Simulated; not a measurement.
## The substitutional impurity Hf_Sr in SrO (Fm-3m) at charge 0

How does the lattice of SrO (Fm-3m) respond to Hf_Sr at charge 0, and which states lie at the filling edge? The model is a cell of 54 host atoms with 1 Sr taken out and 1 Hf put in.

Program: an electronic-structure code. Level of theory: plane-wave PAW DFT, r2SCAN; relaxation and single points of a defect supercell. Results are calculated unless marked as measured.

### 1. The structure

The cell holds 54 atoms: 26 Sr, 27 O and 1 Hf. Cell: a = 10.947 Å, b = 10.947 Å, c = 10.947 Å, α = 60.0°, β = 60.0°, γ = 60.0°. It derives from SrO (space group Fm-3m). Nearest the centre at fractional (0.500, 0.500, 0.500): Hf27 at 0.00 Å, O30 at 2.58 Å, O36 at 2.58 Å, O52 at 2.58 Å, O48 at 2.58 Å, O46 at 2.58 Å, O34 at 2.58 Å, Sr11 at 3.65 Å.

Coordinates:

```xyz
54
Lattice="0.0000 7.7404 7.7404 7.7404 0.0000 7.7404 7.7404 7.7404 0.0000" Properties=species:S:1:pos:R:3 pbc="T T T"
Sr    2.5801    2.5801    2.5801
O     0.0000    0.0000    0.0000
Sr    5.1603    5.1603    2.5801
O     2.5801    2.5801    0.0000
Sr    7.7404    7.7404    2.5801
O     5.1603    5.1603    0.0000
Sr    5.1603    2.5801    5.1603
O     2.5801    0.0000    2.5801
Sr    7.7404    5.1603    5.1603
O     5.1603    2.5801    2.5801
Sr   10.3205    7.7404    5.1603
O     7.7404    5.1603    2.5801
Sr    7.7404    2.5801    7.7404
O     5.1603    0.0000    5.1603
Sr   10.3205    5.1603    7.7404
O     7.7404    2.5801    5.1603
Sr   12.9007    7.7404    7.7404
O    10.3205    5.1603    5.1603
Sr    2.5801    5.1603    5.1603
O     0.0000    2.5801    2.5801
Sr    5.1603    7.7404    5.1603
O     2.5801    5.1603    2.5801
Sr    7.7404   10.3205    5.1603
O     5.1603    7.7404    2.5801
Sr    5.1603    5.1603    7.7404
O     2.5801    2.5801    5.1603
Hf    7.7404    7.7404    7.7404
O     5.1603    5.1603    5.1603
Sr   10.3205   10.3205    7.7404
O     7.7404    7.7404    5.1603
Sr    7.7404    5.1603   10.3205
O     5.1603    2.5801    7.7404
Sr   10.3205    7.7404   10.3205
O     7.7404    5.1603    7.7404
Sr   12.9007   10.3205   10.3205
O    10.3205    7.7404    7.7404
Sr    2.5801    7.7404    7.7404
O     0.0000    5.1603    5.1603
Sr    5.1603   10.3205    7.7404
O     2.5801    7.7404    5.1603
Sr    7.7404   12.9007    7.7404
O     5.1603   10.3205    5.1603
Sr    5.1603    7.7404   10.3205
O     2.5801    5.1603    7.7404
Sr    7.7404   10.3205   10.3205
O     5.1603    7.7404    7.7404
Sr   10.3205   12.9007   10.3205
O     7.7404   10.3205    7.7404
Sr    7.7404    7.7404   12.9007
O     5.1603    5.1603   10.3205
Sr   10.3205   10.3205   12.9007
O     7.7404    7.7404   10.3205
Sr   12.9007   12.9007   12.9007
O    10.3205   10.3205   10.3205
```

The host's dielectric constants go in as inputs: 3.86 for the electrons alone, 21.43 with the ions, computed on the host (DFPT, PBEsol, on the r2SCAN cell), and a cell off the functional's own equilibrium shifts the ionic part.

The cell's shortest repeat is 10.9 Å.

### 2. Geometry, r2SCAN

Each atom starts 0.05 Å or so off its site in a random direction: a symmetric start keeps its symmetry, and would miss off-centre moves and Jahn–Teller distortions. Forces are taken at one point at (¼, ¼, ¼).

q0.relax/input.yaml reads:

```yaml
crystal:
  lattice:
    - [0.0, 2.58013597, 2.58013597]
    - [2.58013597, 0.0, 2.58013597]
    - [2.58013597, 2.58013597, 0.0]
  atoms:
    - { symbol: Sr, position: [0.5, 0.5, 0.5] }
    - { symbol: O, position: [0.0, 0.0, 0.0] }
  supercell: [3, 3, 3]
  defects: [{ substitution: { at: 26, symbol: Hf } }]
basis:
  ecutwfc: 500
  xc_grid: 2
hamiltonian:
  xc: r2scan
  pseudopotentials: { kind: paw, paw: { folder: soft_1 } }
kpoints:
  mp_grid: { grid: [1, 1, 1], shift: [0.25, 0.25, 0.25] }
scf:
  occupations: { method: fixed }
  max_iter: 100
output:
  forces: true
  charged_corrections: { epsilon: 3.86, static_epsilon: 21.43 }
relax:
  f_tol: 0.02
  max_steps: 80
  random_displacement: { amplitude: 0.05, seed: 6689 }
checkpoint:
  write: "../q0.relax.run"
  compress: false
  write_wavefunctions: true
  write_every: 100000
```

Launch:

```sh
$ dft run input.yaml --threads 4 --pin off --max-ram 15073MiB --backend cpu --events-out ev --progress --plain --runs-dir out
```

Numbers of over 12 decimals in the logs are rounded to 6 here.

Log:

```text
[... repeated set-up lines and file paths are left out, and long positions are rounded to six places ...]
Engine: dft, x86_64-unknown-linux-gnu
Pseudopotentials: kind: paw
Pseudopotential: Sr, paw, valence charge 10, recommended cutoff 500 eV (meta_gga), soft_1/Sr.paw
Pseudopotential: O, paw, valence charge 6, recommended cutoff 500 eV (meta_gga), soft_1/O.paw
Pseudopotential: Hf, paw, valence charge 26, recommended cutoff 500 eV (meta_gga), soft_1/Hf.paw
Functional definition: r2SCAN
  parameter k0 = 0.174
  parameter k1 = 0.065
  parameter a1 = 4.9479
  exchange = r2scan_x(k0 = k0, k1 = k1, a1 = a1)
  correlation = r2scan_c
Crystal: 54 atoms, lattice volume = 927.516 Å³
Basis set: ecut = 500 eV, 23505 PW (Γ), exchange–correlation on 160×160×160 points (8 copies of the dense FFT grid, shifted against one another)
Bands: 278, of which v1, the nominal top of the filled ones, is band 224 counted from 1 (223 counted from 0)
Symmetry: 1 space group operations
k-points: 1
Non-local potential: Sr, projectors of the file, l = 0: 3, l = 1: 2, l = 2: 2
Non-local potential: O, projectors of the file, l = 0: 2, l = 1: 2, l = 2: 1
Non-local potential: Hf, projectors of the file, l = 0: 3, l = 1: 2, l = 2: 2, l = 3: 3
PAW form: soft (Blöchl's): semilocal exchange-correlation on the pseudo side does not see the compensation charge
PAW frozen core: Sr, regenerated for the run's functional (the file was generated under x = pbe(κ = 0.804, μ = 0.219515), c = pbe(β = 0.066725))
PAW frozen core: O, regenerated for the run's functional (the file was generated under x = pbe(κ = 0.804, μ = 0.219515), c = pbe(β = 0.066725))
PAW frozen core: Hf, regenerated for the run's functional (the file was generated under x = pbe(κ = 0.804, μ = 0.219515), c = pbe(β = 0.066725))
PAW one-centre angular grid: Sr, 302 points (default); XC on 160 Gauss nodes
PAW one-centre angular grid: O, 302 points (default); XC on 160 Gauss nodes
PAW one-centre angular grid: Hf, 974 points (default); XC on 224 Gauss nodes
Initial density: superposition of atomic densities (chi_scale 0.1, normalization cell, long waves kept (reshape's long-wave potential 0.09 eV rms))
Initial wavefunctions: pseudopotential atomic-orbital guess
Functional: x = r2scan, c = r2scan; τ floored in thin density (d = 2e-4 eV/Å³)
SCF iter   1: F=—  HF=-123606.897375 eV  |F-HF|=—  |Δ(HF+E_count)|=         —  Δρ=8.07e-2  dr2=4.88e1  dr2_τ=2.01e0  ethr=3.10e-3  ⟨swp⟩=7.0  Hψ=985  notcnv=0  defer=52
preconditioner: auto → Resta (q_TF=auto, 2.417 Å⁻¹)  ε∞=3.4  [insulator: Δε(μ)=0.027 eV  Ē_g=15.654 eV  n_scr=228 (ndim 8)  ℏωp=24.0 eV  f_vac=0.000  ε∞_Penn≈3.4]
SCF iter   2: F=—  HF=-123604.501511 eV  |F-HF|=—  |Δ(HF+E_count)|=    2.40e0  Δρ=3.26e-2  dr2=1.30e1  dr2_τ=1.85e0  ethr=3.10e-3  ⟨swp⟩=5.0  Hψ=607  notcnv=0  defer=50
SCF iter   3: F=—  HF=-123603.651288 eV  |F-HF|=—  |Δ(HF+E_count)|=   8.50e-1  Δρ=1.71e-2  dr2=3.03e0  dr2_τ=1.48e-1  ethr=2.90e-3  ⟨swp⟩=5.0  Hψ=396  notcnv=0  defer=52
SCF iter   4: F=—  HF=-123604.754108 eV  |F-HF|=—  |Δ(HF+E_count)|=    1.10e0  Δρ=1.18e-2  dr2=1.70e0  dr2_τ=1.72e-1  ethr=6.76e-4  ⟨swp⟩=6.0  Hψ=538  notcnv=0  defer=52
SCF iter   5: F=—  HF=-123604.529509 eV  |F-HF|=—  |Δ(HF+E_count)|=   2.25e-1  Δρ=4.66e-3  dr2=1.82e-1  dr2_τ=1.51e-2  ethr=3.80e-4  ⟨swp⟩=6.0  Hψ=466  notcnv=0  defer=52
SCF iter   6: F=—  HF=-123604.541088 eV  |F-HF|=—  |Δ(HF+E_count)|=   1.16e-2  Δρ=1.96e-3  dr2=3.92e-2  dr2_τ=4.62e-3  ethr=4.07e-5  ⟨swp⟩=3.0  Hψ=526  notcnv=0  defer=52
SCF iter   7: F=—  HF=-123604.540422 eV  |F-HF|=—  |Δ(HF+E_count)|=   6.66e-4  Δρ=1.80e-3  dr2=2.71e-2  dr2_τ=1.70e-3  ethr=8.75e-6  ⟨swp⟩=5.0  Hψ=464  notcnv=0  defer=52
SCF iter   8: F=—  HF=-123604.540915 eV  |F-HF|=—  |Δ(HF+E_count)|=   4.92e-4  Δρ=1.22e-3  dr2=1.28e-2  dr2_τ=4.88e-4  ethr=6.06e-6  ⟨swp⟩=2.0  Hψ=456  notcnv=0  defer=52
SCF iter   9: F=—  HF=-123604.541362 eV  |F-HF|=—  |Δ(HF+E_count)|=   4.47e-4  Δρ=1.11e-3  dr2=1.02e-2  dr2_τ=4.71e-4  ethr=2.87e-6  ⟨swp⟩=3.0  Hψ=458  notcnv=0  defer=52
SCF iter  10: F=—  HF=-123604.541584 eV  |F-HF|=—  |Δ(HF+E_count)|=   2.22e-4  Δρ=9.39e-4  dr2=7.21e-3  dr2_τ=3.62e-4  ethr=2.28e-6  ⟨swp⟩=2.0  Hψ=456  notcnv=0  defer=52
SCF iter  11: F=—  HF=-123604.543369 eV  |F-HF|=—  |Δ(HF+E_count)|=   1.78e-3  Δρ=6.80e-4  dr2=3.66e-3  dr2_τ=1.92e-4  ethr=1.61e-6  ⟨swp⟩=2.0  Hψ=504  notcnv=0  defer=52
SCF iter  12: F=—  HF=-123604.543447 eV  |F-HF|=—  |Δ(HF+E_count)|=   7.79e-5  Δρ=3.57e-4  dr2=9.87e-4  dr2_τ=5.52e-5  ethr=8.18e-7  ⟨swp⟩=3.0  Hψ=457  notcnv=0  defer=52
SCF iter  13: F=—  HF=-123604.543485 eV  |F-HF|=—  |Δ(HF+E_count)|=   3.90e-5  Δρ=1.68e-4  dr2=2.19e-4  dr2_τ=1.23e-5  ethr=2.20e-7  ⟨swp⟩=3.0  Hψ=457  notcnv=0  defer=52
SCF iter  14: F=—  HF=-123604.543492 eV  |F-HF|=—  |Δ(HF+E_count)|=   6.61e-6  Δρ=4.06e-5  dr2=1.20e-5  dr2_τ=7.36e-7  ethr=4.89e-8  ⟨swp⟩=3.0  Hψ=455  notcnv=0  defer=52
SCF iter  15: F=—  HF=-123604.543494 eV  |F-HF|=—  |Δ(HF+E_count)|=   2.37e-6  Δρ=5.35e-5  dr2=2.16e-5  dr2_τ=1.33e-6  ethr=2.23e-9  ⟨swp⟩=7.0  Hψ=1011  notcnv=0
SCF iter  16: F=-123604.543493 eV  HF=-123604.543495 eV  |F-HF|=1.37e-6  |Δ(HF+E_count)|=   3.35e-7  Δρ=2.37e-5  dr2=4.66e-6  dr2_τ=2.71e-7  ethr=2.23e-9  ⟨swp⟩=4.0  Hψ=1044  notcnv=0
SCF 1 converged in 16 iterations: F = -123604.543493 eV  dr2 = 4.66e-6
  greatest PAW one-centre occupation: 0.999 electrons in one spin orbital (limit 2), on the Hf atom at site 26 (counted from 0), in its partial waves of l = 3
relax step   1: F+E_penalty+E_count = -123604.54349341 eV  Δ(F+E_penalty+E_count) = +0.000e0 eV  max|allowed force component| = 1.786e0 eV/Å  Δτ_max = 0.0000 Å  (16 SCF iters, dr2 threshold 1.00e-5 eV, accepted)
[... the SCF cycles and remarks between the steps are left out from here to the last step ...]
relax step   2: F+E_penalty+E_count = -123606.05007885 eV  Δ(F+E_penalty+E_count) = -1.507e0 eV  max|allowed force component| = 1.439e0 eV/Å  Δτ_max = 0.1972 Å  (7 SCF iters, dr2 threshold 1.00e-4 eV, accepted)
relax step   3: F+E_penalty+E_count = -123606.90246711 eV  Δ(F+E_penalty+E_count) = -8.524e-1 eV  max|allowed force component| = 7.101e-1 eV/Å  Δτ_max = 0.1951 Å  (7 SCF iters, dr2 threshold 1.00e-4 eV, accepted)
relax step   4: F+E_penalty+E_count = -123606.97463215 eV  Δ(F+E_penalty+E_count) = -7.217e-2 eV  max|allowed force component| = 2.429e0 eV/Å  Δτ_max = 0.1944 Å  (7 SCF iters, dr2 threshold 1.00e-4 eV, accepted)
relax step   5: F+E_penalty+E_count = -123607.32018158 eV  Δ(F+E_penalty+E_count) = -3.455e-1 eV  max|allowed force component| = 3.168e-1 eV/Å  Δτ_max = 0.1882 Å  (6 SCF iters, dr2 threshold 1.00e-4 eV, accepted)
relax step   6: F+E_penalty+E_count = -123607.19908858 eV  Δ(F+E_penalty+E_count) = +1.211e-1 eV  max|allowed force component| = 4.846e-1 eV/Å  Δτ_max = 0.1069 Å  (7 SCF iters, dr2 threshold 6.27e-6 eV, rejected (line search))
relax step   7: F+E_penalty+E_count = -123607.34699140 eV  Δ(F+E_penalty+E_count) = -2.681e-2 eV  max|allowed force component| = 1.036e-1 eV/Å  Δτ_max = 0.0395 Å  (8 SCF iters, accepted)
relax step   8: F+E_penalty+E_count = -123607.29111343 eV  Δ(F+E_penalty+E_count) = +5.588e-2 eV  max|allowed force component| = 3.153e-1 eV/Å  Δτ_max = 0.0524 Å  (8 SCF iters, dr2 threshold 6.71e-7 eV, rejected (line search))
relax step   9: F+E_penalty+E_count = -123607.35419256 eV  Δ(F+E_penalty+E_count) = -7.201e-3 eV  max|allowed force component| = 4.002e-2 eV/Å  Δτ_max = 0.0104 Å  (9 SCF iters, accepted)
relax step  10: F+E_penalty+E_count = -123607.32329440 eV  Δ(F+E_penalty+E_count) = +3.090e-2 eV  max|allowed force component| = 1.580e-1 eV/Å  Δτ_max = 0.0500 Å  (9 SCF iters, rejected (line search))
relax step  11: F+E_penalty+E_count = -123607.35682799 eV  Δ(F+E_penalty+E_count) = -2.635e-3 eV  max|allowed force component| = 2.201e-2 eV/Å  Δτ_max = 0.0068 Å  (8 SCF iters, accepted)
relax step  12: F+E_penalty+E_count = -123607.34936104 eV  Δ(F+E_penalty+E_count) = +7.467e-3 eV  max|allowed force component| = 1.020e-1 eV/Å  Δτ_max = 0.0245 Å  (9 SCF iters, rejected (line search))
relax step  13: F+E_penalty+E_count = -123607.35937929 eV  Δ(F+E_penalty+E_count) = -2.551e-3 eV  max|allowed force component| = 2.306e-2 eV/Å  Δτ_max = 0.0065 Å  (8 SCF iters, accepted)
relax step  14: F+E_penalty+E_count = -123607.36089269 eV  Δ(F+E_penalty+E_count) = -1.513e-3 eV  max|allowed force component| = 3.355e-2 eV/Å  Δτ_max = 0.0121 Å  (8 SCF iters, accepted)
relax step  15: F+E_penalty+E_count = -123607.36173631 eV  Δ(F+E_penalty+E_count) = -8.436e-4 eV  max|allowed force component| = 1.851e-2 eV/Å  Δτ_max = 0.0031 Å  (5 SCF iters, dr2 threshold 1.13e-6 eV, accepted)
iter 1 solved again at ethr=5.51e-11 eV; its pass at ethr=3.10e-3 eV (dr2=2.47e-7 eV) is discarded
SCF iter   1: F=—  HF=-123607.361736 eV  |F-HF|=—  |Δ(HF+E_count)|=         —  Δρ=4.43e-6  dr2=2.48e-7  dr2_τ=3.62e-8  ethr=5.51e-11  ⟨swp⟩=1.0  Hψ=685  notcnv=0  defer=51
SCF iter   2: F=-123607.361736 eV  HF=-123607.361736 eV  |F-HF|=4.80e-9  |Δ(HF+E_count)|=   1.87e-8  Δρ=2.65e-6  dr2=9.05e-8  dr2_τ=3.27e-9  ethr=2.23e-11  ⟨swp⟩=3.0  Hψ=973  notcnv=0
SCF 16 converged in 2 iterations: F = -123607.361736 eV  dr2 = 9.05e-8
relax step  16: F+E_penalty+E_count = -123607.36173636 eV  Δ(F+E_penalty+E_count) = -4.737e-8 eV  max|allowed force component| = 1.854e-2 eV/Å  Δτ_max = 0.0000 Å  (2 SCF iters, accepted)
NSCF: frozen V_eff on 1 k-points
the band table was solved once a step of the walk had ended and its energy, with any forces and stress, was formed, with the checks that follow a solve (1454 applications of the Hamiltonian). They found nothing against the state; [...]
iter 1 solved again at ethr=2.01e-11 eV; its pass at ethr=3.10e-3 eV (dr2=8.99e-8 eV) is discarded
SCF iter   1: F=—  HF=-123607.361736 eV  |F-HF|=—  |Δ(HF+E_count)|=         —  Δρ=2.65e-6  dr2=9.04e-8  dr2_τ=3.28e-9  ethr=2.01e-11  ⟨swp⟩=2.0  Hψ=802  notcnv=0
SCF iter   2: F=-123607.361736 eV  HF=-123607.361736 eV  |F-HF|=4.21e-9  |Δ(HF+E_count)|=   8.86e-9  Δρ=1.65e-6  dr2=3.73e-8  dr2_τ=1.11e-9  ethr=2.01e-11  ⟨swp⟩=4.0  Hψ=730  notcnv=0
SCF 17 converged in 2 iterations: F = -123607.361736 eV  dr2 = 3.73e-8
NSCF: frozen V_eff on 1 k-points
the band table was solved once a step of the walk had ended and its energy, with any forces and stress, was formed, with the checks that follow a solve (986 applications of the Hamiltonian). They found nothing against the state; [...]
SCF converged after 2 iterations
Free energy (F): -123607.361736 eV
Harris-Foulkes:  -123607.361736 eV  (|F-HF|=4.21e-9)
Internal energy: -123607.361736 eV  (E = F + TS)
E sigma→0 (E₀):  -123607.361736 eV
Fermi energy:    11.780646 eV
--- Per-component energies (eV) ---
  E_band       = -2054.659033
  E_kinetic    = 11111.468567
  E_local      = -33754.688347  (includes V_loc(G=0)·N_el)
  E_nonlocal   = 7493.333993
  E_hartree    = 11304.027439
  E_xc         = -6508.542087
  E_vxc        = -7547.189757  (∫ρ·V_xc dr)
  E_paw        = -82668.510818  (= ΣΔE_a)
  E_vpaw       = -2396.829021  (= ΣTr[D̂ρ^β])
  E_aug_tail   = 0.007441  (compensation charges beyond the density's cutoff)
  E_vtau       = 431.183310  (kinetic-family band-sum trace: ∫τ·v_τ [+ j·A + Jᵃ·Aᵃ] dr)
  E_ewald      = -30580.120127
  E_core_change = -4.337797  (= ΣΔE_core)
  E_smearing   = -0.000000  (= −TS)
  E_closure    = 0.000000  (closes the sum)
  Σ components = -123607.361736   (vs F -123607.361736, Δ=0.00e0)
--- Forces (eV/Å), atoms counted from 1 ---
  atom   1  Sr    -0.00320663     0.00051902     0.00616427
  atom   2  O     -0.00013564    -0.00054312    -0.00164343
  [... 6 atoms left out ...]
  atom   9  Sr     0.01151590     0.00312462     0.00283181
  [... 1 atom left out ...]
  atom  11  Sr    -0.00130088    -0.01112125     0.00044368
  [... 3 atoms left out ...]
  atom  15  Sr    -0.00764406     0.00402359    -0.00471760
  [... 11 atoms left out ...]
  atom  27  Hf     0.00270446     0.00361393     0.00189632
  [... 2 atoms left out ...]
  atom  30  O     -0.00286730     0.00966151    -0.00810968
  [... 3 atoms left out ...]
  atom  34  O     -0.00485562     0.00798956     0.00664982
  [... 1 atom left out ...]
  atom  36  O     -0.01252617     0.00340263    -0.00020885
  [... 9 atoms left out ...]
  atom  46  O      0.00962827    -0.00568495    -0.00031660
  [... 1 atom left out ...]
  atom  48  O      0.00674101    -0.01854085    -0.01007037
  [... 3 atoms left out ...]
  atom  52  O      0.00057244    -0.00650094     0.00921527
  [... 2 atoms left out ...]
  max |Σ_I F_I| component: 5.80e-3 eV/Å
--- Band table (eV) ---
  k-point 0: bands = ["-54.1900", "-25.8932", "-25.8546", "-25.8382", [... 270 left out ...] "15.4992", "15.5625", "15.6902", "15.8799"]
--- Relaxed structure (16 steps of the walk, 12 accepted, 0 SCFs on fresh bases) ---
  F+E_penalty+E_count = -123607.36173636 eV   max|allowed force component| = 1.854e-2 eV/Å
  atoms:
    - { symbol: Sr, position: [0.166818, 0.165550, 0.167434] }
    - { symbol: O, position: [-0.000191, -0.001028, 0.000173] }
    [... 6 atoms left out ...]
    - { symbol: Sr, position: [0.167308, 0.500301, 0.499319] }
    [... 1 atom left out ...]
    - { symbol: Sr, position: [0.167779, 0.498328, 0.832936] }
    [... 3 atoms left out ...]
    - { symbol: Sr, position: [0.167494, 0.831314, 0.500209] }
    [... 11 atoms left out ...]
    - { symbol: Hf, position: [0.499827, 0.498697, 0.500320] }
    [... 2 atoms left out ...]
    - { symbol: O, position: [0.358736, 0.359304, 0.640095] }
    [... 3 atoms left out ...]
    - { symbol: O, position: [0.359654, 0.638930, 0.359482] }
    [... 1 atom left out ...]
    - { symbol: O, position: [0.359234, 0.639021, 0.641606] }
    [... 9 atoms left out ...]
    - { symbol: O, position: [0.640523, 0.357080, 0.360362] }
    [... 1 atom left out ...]
    - { symbol: O, position: [0.641675, 0.358236, 0.640115] }
    [... 3 atoms left out ...]
    - { symbol: O, position: [0.639528, 0.639398, 0.360633] }
    [... 2 atoms left out ...]
```

It took 4.9 min on 4 threads of Intel Xeon 6975P-C (Granite Rapids), shared host; peak memory 2.5 GiB.

Step by step:

```csv
step,energy less that of the first step (eV),largest force component (eV/Å)
1,0.0000,1.7857
2,-1.5066,1.4389
3,-2.3590,0.7101
4,-2.4311,2.4289
5,-2.7767,0.3168
6,-2.6556,0.4846
7,-2.8035,0.1036
8,-2.7476,0.3153
9,-2.8107,0.0400
10,-2.7798,0.1580
11,-2.8133,0.0220
12,-2.8059,0.1020
13,-2.8159,0.0231
14,-2.8174,0.0336
15,-2.8182,0.0185
16,-2.8182,0.0185
```

Relaxation steps 6, 8, 10, 12 were tried and not accepted.

The atoms that moved most (Å, from the sites as typed, ahead of the random displacement, the mean shift of all atoms taken out):

```csv
atom,dx,dy,dz,length
O52,0.008,0.000,-0.410,0.410
O30,0.003,-0.010,0.409,0.409
O34,-0.005,0.405,0.000,0.405
O36,-0.401,0.005,-0.003,0.401
O46,0.400,0.006,-0.008,0.400
O48,-0.005,-0.400,0.010,0.400
Sr49,-0.001,0.013,0.034,0.036
Sr5,-0.010,-0.004,-0.032,0.034
```

The largest force component ends at 0.0185 eV/Å, within the tolerance of 0.02 eV/Å. The energy fell by 2.82 eV, counted from the randomly displaced start.

Neighbours of Hf27 at the end:

```csv
atom,distance (Å)
O52,2.170
O30,2.171
O34,2.175
O46,2.180
O36,2.180
O48,2.180
Sr9,3.637
Sr25,3.637
Sr45,3.637
Sr33,3.637
Sr31,3.637
Sr29,3.637
Sr21,3.637
Sr11,3.638
Sr39,3.638
Sr23,3.638
```

(Continued in part 2 of 2.)

[Logs are printed without paths, hosts, clocks, repeated set-up lines and the standing remarks that a program may print on its own settings, such as how far it seeks lower states.]

[Hosts, paths, dates, database ids (printed as entryN), source tags and the programs' standing remarks are cut or masked in the printed files.]

[A defect's name tells the site on which it was built; relaxed atoms can leave that site.]

[For some hosts the program warned that the k-mesh of the response run may be too coarse for force constants and the static dielectric constant; such warnings are not shown here.]
